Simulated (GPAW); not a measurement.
# PbF2 (Fluorocronite): changed settings of a GW run in GPAW

Aim: change inputs of a GW run on PbF2 (Fluorocronite) and see what moves.

Main program and level: GPAW 26.7.0; PBE and many-body steps on it, plane waves.

The database entry behind the starting cell differs from later determinations by our own check (0.1 to 0.3 % short, probably kX units), so it need not match the best structure at ambient conditions.

### 1. Starting point

Symmetry: Fm-3m, No. 225, cubic system. Conventional cell: a = 5.927 Å, b = 5.927 Å, c = 5.927 Å, α = 90.00°, β = 90.00°, γ = 90.00°. Nearest to Pb lie 8 F at 2.57 Å. Nearest to F lie 4 Pb at 2.57 Å. Farther neighbours and most contacts between anions are not listed.

Coordinates:

```cif
data_structure
_symmetry_space_group_name_H-M 'Fm-3m'
_symmetry_Int_Tables_number 225
_cell_length_a 5.9273
_cell_length_b 5.9273
_cell_length_c 5.9273
_cell_angle_alpha 90.000
_cell_angle_beta 90.000
_cell_angle_gamma 90.000
_cell_volume 208.25
loop_
_atom_site_label
_atom_site_type_symbol
_atom_site_symmetry_multiplicity
_atom_site_Wyckoff_symbol
_atom_site_fract_x
_atom_site_fract_y
_atom_site_fract_z
_atom_site_occupancy
Pb1 Pb 4 a 0.00000 0.00000 0.00000 1
F1 F 8 c 0.25000 0.75000 0.75000 1
```

The cell and positions come from the Crystallography Open Database and are kept as given unless a step says otherwise. This is not the form that PbF2 usually takes at ambient conditions. Spin-orbit coupling is left out unless a step names it.

### 2. Base

This step: GPAW 26.7.0; G0W0 on PBE, plane waves, PAW.

Now the one-shot GW correction: screening in the RPA, then the self-energy of the levels asked for.

run.py reads:

```python
import json
import numpy as np
from gpaw.mpi import world
from gpaw.response.g0w0 import G0W0

gw = G0W0('full.gpw',
    filename='gw',
    kpts=[0, 3, 5],
    bands=(12, 16),
    ecut=60,
    nbands=54,
    integrate_gamma='WS',
    ppa=True)
gw.calculate()
res = {mode: {k: v for k, v in r.items() if k != 'sigma_eskwn'}
       for mode, r in gw.all_results.items()}

if world.rank == 0:
    with open('result.json', 'w') as f:
        json.dump(res, f, default=lambda x: x.tolist())
```

Started as:

```bash
$ mpirun -n 4 gpaw python run.py
```

Numbers of over 12 decimals in the logs are rounded to 6 here.

Output:

```text
Using integrator: PointIntegrator
FrequencyGridDescriptor(from 0.000+0.000j to 0.000+27.211j eV, 2 points)
Nonperiodic BCs:  [False False False]
Using integrator: PointIntegrator
FrequencyGridDescriptor(from 0.000+0.000j to 0.000+27.211j eV, 2 points)
Nonperiodic BCs:  [False False False]
  ___  _ _ _
 |   || | | |
 | | || | | |
 |__ ||_____|
 |___|

BZ k-points: Symmetries present (total): 48

  [... matrices ...]
64 k-points: 4 x 4 x 4 Monkhorst-Pack grid + [1/8,1/8,1/8]
8 k-points in the irreducible part of the Brillouin zone
       k-points in crystal coordinates                weights
   0:     0.00000000    0.00000000    0.00000000          1/64
   1:     0.25000000    0.25000000    0.00000000          6/64
   2:     0.25000000    0.25000000    0.25000000          8/64
   3:     0.50000000    0.25000000   -0.25000000          6/64
   4:     0.50000000    0.25000000    0.25000000         12/64
   5:     0.50000000    0.50000000    0.00000000          3/64
   6:     0.50000000    0.50000000    0.25000000         24/64
   7:     0.50000000    0.50000000    0.50000000          4/64

Distributing spins, k-points and bands (1 x 3 x 4) over 4 processes
Number of blocks: 1

Quasi particle states:
k-points (IBZ indices): [0, 3, 5]
Band range: (12, 16)
  [... matrices ...]
Computational parameters:
Plane wave cut-off: 60 eV
Number of bands: 54
Coulomb cutoff: None
Broadening: 0.1 eV

fxc modes: GW
Kernel: RPA
Using Godby-Needs plasmon-pole approximation:
  Fitting energy: i*E0, E0 = 1.000 Hartree
Summing all q:

Calculating screened Coulomb potential
No Coulomb truncation
FrequencyGridDescriptor(from 0.000+0.000j to 0.000+27.211j eV, 2 points)
Removing empty qpoint cache files...

Calculating chi0 body with:
    Ground state adapter containing:
    Number of spins: 1
    Number of kpoints: 64
    Number of irreducible kpoints: 8
    Number of completely occupied states: 14
    Number of partially occupied states: 14
    Occupied states memory: 2.953125 M / cpu

    Linear response parametrization:
    q_c: [0.0, 0.0, 0.0]
    Number of frequency points: 2
    Planewave cutoff: 60.0
    Number of bands: 54
    Number of planewaves: 59
    Broadening (eta): 1e-06
    comm.size: 4
    kncomm.size: 4
    blockcomm.size: 1

    Memory estimate of potentially large arrays:
        chi0_wGG: 0.106232 M / cpu
Integrating chi0 body.

Symmetries of q_c:
    Direct symmetries (Uq -> q): 48
    Indirect symmetries (TUq -> q): 0
In total 48 allowed symmetries.

  [... matrices ...]
8 groups of equivalent kpoints. 87.5% reduction.

Integral kind: response function
Integrating chi0 head and wings.

Symmetries of q_c:
    Direct symmetries (Uq -> q): 48
    Indirect symmetries (TUq -> q): 0
In total 48 allowed symmetries.

  [... matrices ...]
8 groups of equivalent kpoints. 87.5% reduction.

Integral kind: response function wings

Calculating chi0 body with:
    Ground state adapter containing:
    Number of spins: 1
    Number of kpoints: 64
    Number of irreducible kpoints: 8
    Number of completely occupied states: 14
    Number of partially occupied states: 14
    Occupied states memory: 2.953125 M / cpu

    Linear response parametrization:
[... the further q-points ...]

Results:
f:      Occupation numbers
eps:     KS-eigenvalues [eV]
vxc:     KS vxc [eV]
exx:     Exact exchange [eV]
sigma:   Self-energies [eV]
dsigma:  Self-energy derivatives
Z:       Renormalization factors
qp:      QP-energies [eV]

k-point 0 (0): (0.000, 0.000, 0.000)                GW
band       f     eps     vxc     exx   sigma  dsigma       Z      qp
                                                                   GW
  12   1.000   0.535 -22.929 -30.398   5.909  -0.322   0.757  -0.646
  13   1.000   0.535 -22.929 -30.398   5.909  -0.322   0.757  -0.646
  14   0.000   9.267 -12.669  -7.918  -3.115  -0.173   0.852  10.662
  15   0.000   9.267 -12.669  -7.918  -3.115  -0.173   0.852  10.661

k-point 1 (3): (0.500, 0.250, -0.250)                GW
band       f     eps     vxc     exx   sigma  dsigma       Z      qp
                                                                   GW
  12   1.000   1.022 -24.062 -31.466   5.937  -0.316   0.760  -0.093
  13   1.000   2.568 -22.434 -26.947   3.603  -0.248   0.801   1.839
[...]
k-point 2 (5): (0.500, 0.500, 0.000)                GW
band       f     eps     vxc     exx   sigma  dsigma       Z      qp
                                                                   GW
[...]
13   1.000   2.423 -21.830 -26.262   3.468  -0.244   0.804   1.649
  14   0.000   6.914 -12.436  -8.333  -2.864  -0.165   0.858   7.977
  15   0.000  10.402 -16.737 -11.784  -2.822  -0.199   0.834  12.180
```

The job ended after 14 s (4 MPI ranks of Arm Neoverse V2, shared host; peak memory 1.4 GiB; 58 s of CPU time).

Numbers from this step:

- G0W0 gap on the points computed: 6.138 eV
- least direct G0W0 gap on the computed points: 6.328 eV
- Z at the valence top: 0.8010
- Z at the conduction bottom: 0.8582
- starting gap on the mesh: 4.345 eV
- k of the valence top: 0.5, 0.25, -0.25
- k of the conduction bottom: 0.5, 0.5, 0

The gap on the mesh goes from 4.35 eV to 6.14 eV, a correction of +1.79 eV.

### 3. Unknown treatment of q = 0

Changes to run.py since step 2:

```diff
@@ -9,5 +9,5 @@
     bands=(12, 16),
-    ecut=60,
-    nbands=54,
-    integrate_gamma='WS',
+    ecut=80,
+    nbands=84,
+    integrate_gamma='analytic',
     ppa=True)
```

Started as:

```bash
$ mpirun -n 4 gpaw python run.py
```

Output:

```text

--- the script ended with ---
KeyError: 'analytic'
```

The job ended after 11 s (4 MPI ranks; peak memory 0.57 GiB).

The run stopped with an error after 11 s.

The fault put into this input: unknown treatment of q = 0.

### 4. Side by side

Times are wall times on 4 MPI ranks of Arm Neoverse V2, shared host, good to a factor of about two.

```csv
run,mesh,bands,screening cutoff (eV),DFT gap (eV),gap on the mesh (eV),direct (eV),time
base,4×4×4,54,60,4.345,6.138,6.328,14 s
```

### 5. Results

```yaml
base: 6.138 eV
known_limits: not at the basis limit; no spin-orbit coupling; coarse k mesh
```

**Reading.** Bands and cutoff are finite, so the gap is not at the basis limit. The miss can reach some tenths of an eV and take either sign; the mesh is an error of its own. These stock PAW sets were not made for GW. In the G0W0 run levels were corrected at 3 k points alone, so a gap called «on the mesh» is the least over those, and an edge elsewhere would be missed. The 4×4×4 mesh is coarse for this cell, which bears on the long-range parts of exchange and screening. Where an edge is built on 6p states of lead, bismuth or thallium, scalar-relativistic gaps usually stand too wide, by a few tenths to over one eV. The many-body steps are scalar-relativistic: spin-orbit coupling is not in them.

[Paths, hosts, dates, memory and timing lines, banners, echoed tables and standing remarks are left out of the program output.]

[Logs are printed without paths, hosts, clocks, repeated set-up lines and the standing remarks that a program may print on its own settings, such as how far it seeks lower states.]

[Runs of the session that timed out or met a known fault of the program may be left out.]

[Hosts, paths, dates, database ids (printed as entryN), source tags and the programs' standing remarks are cut or masked in the printed files.]
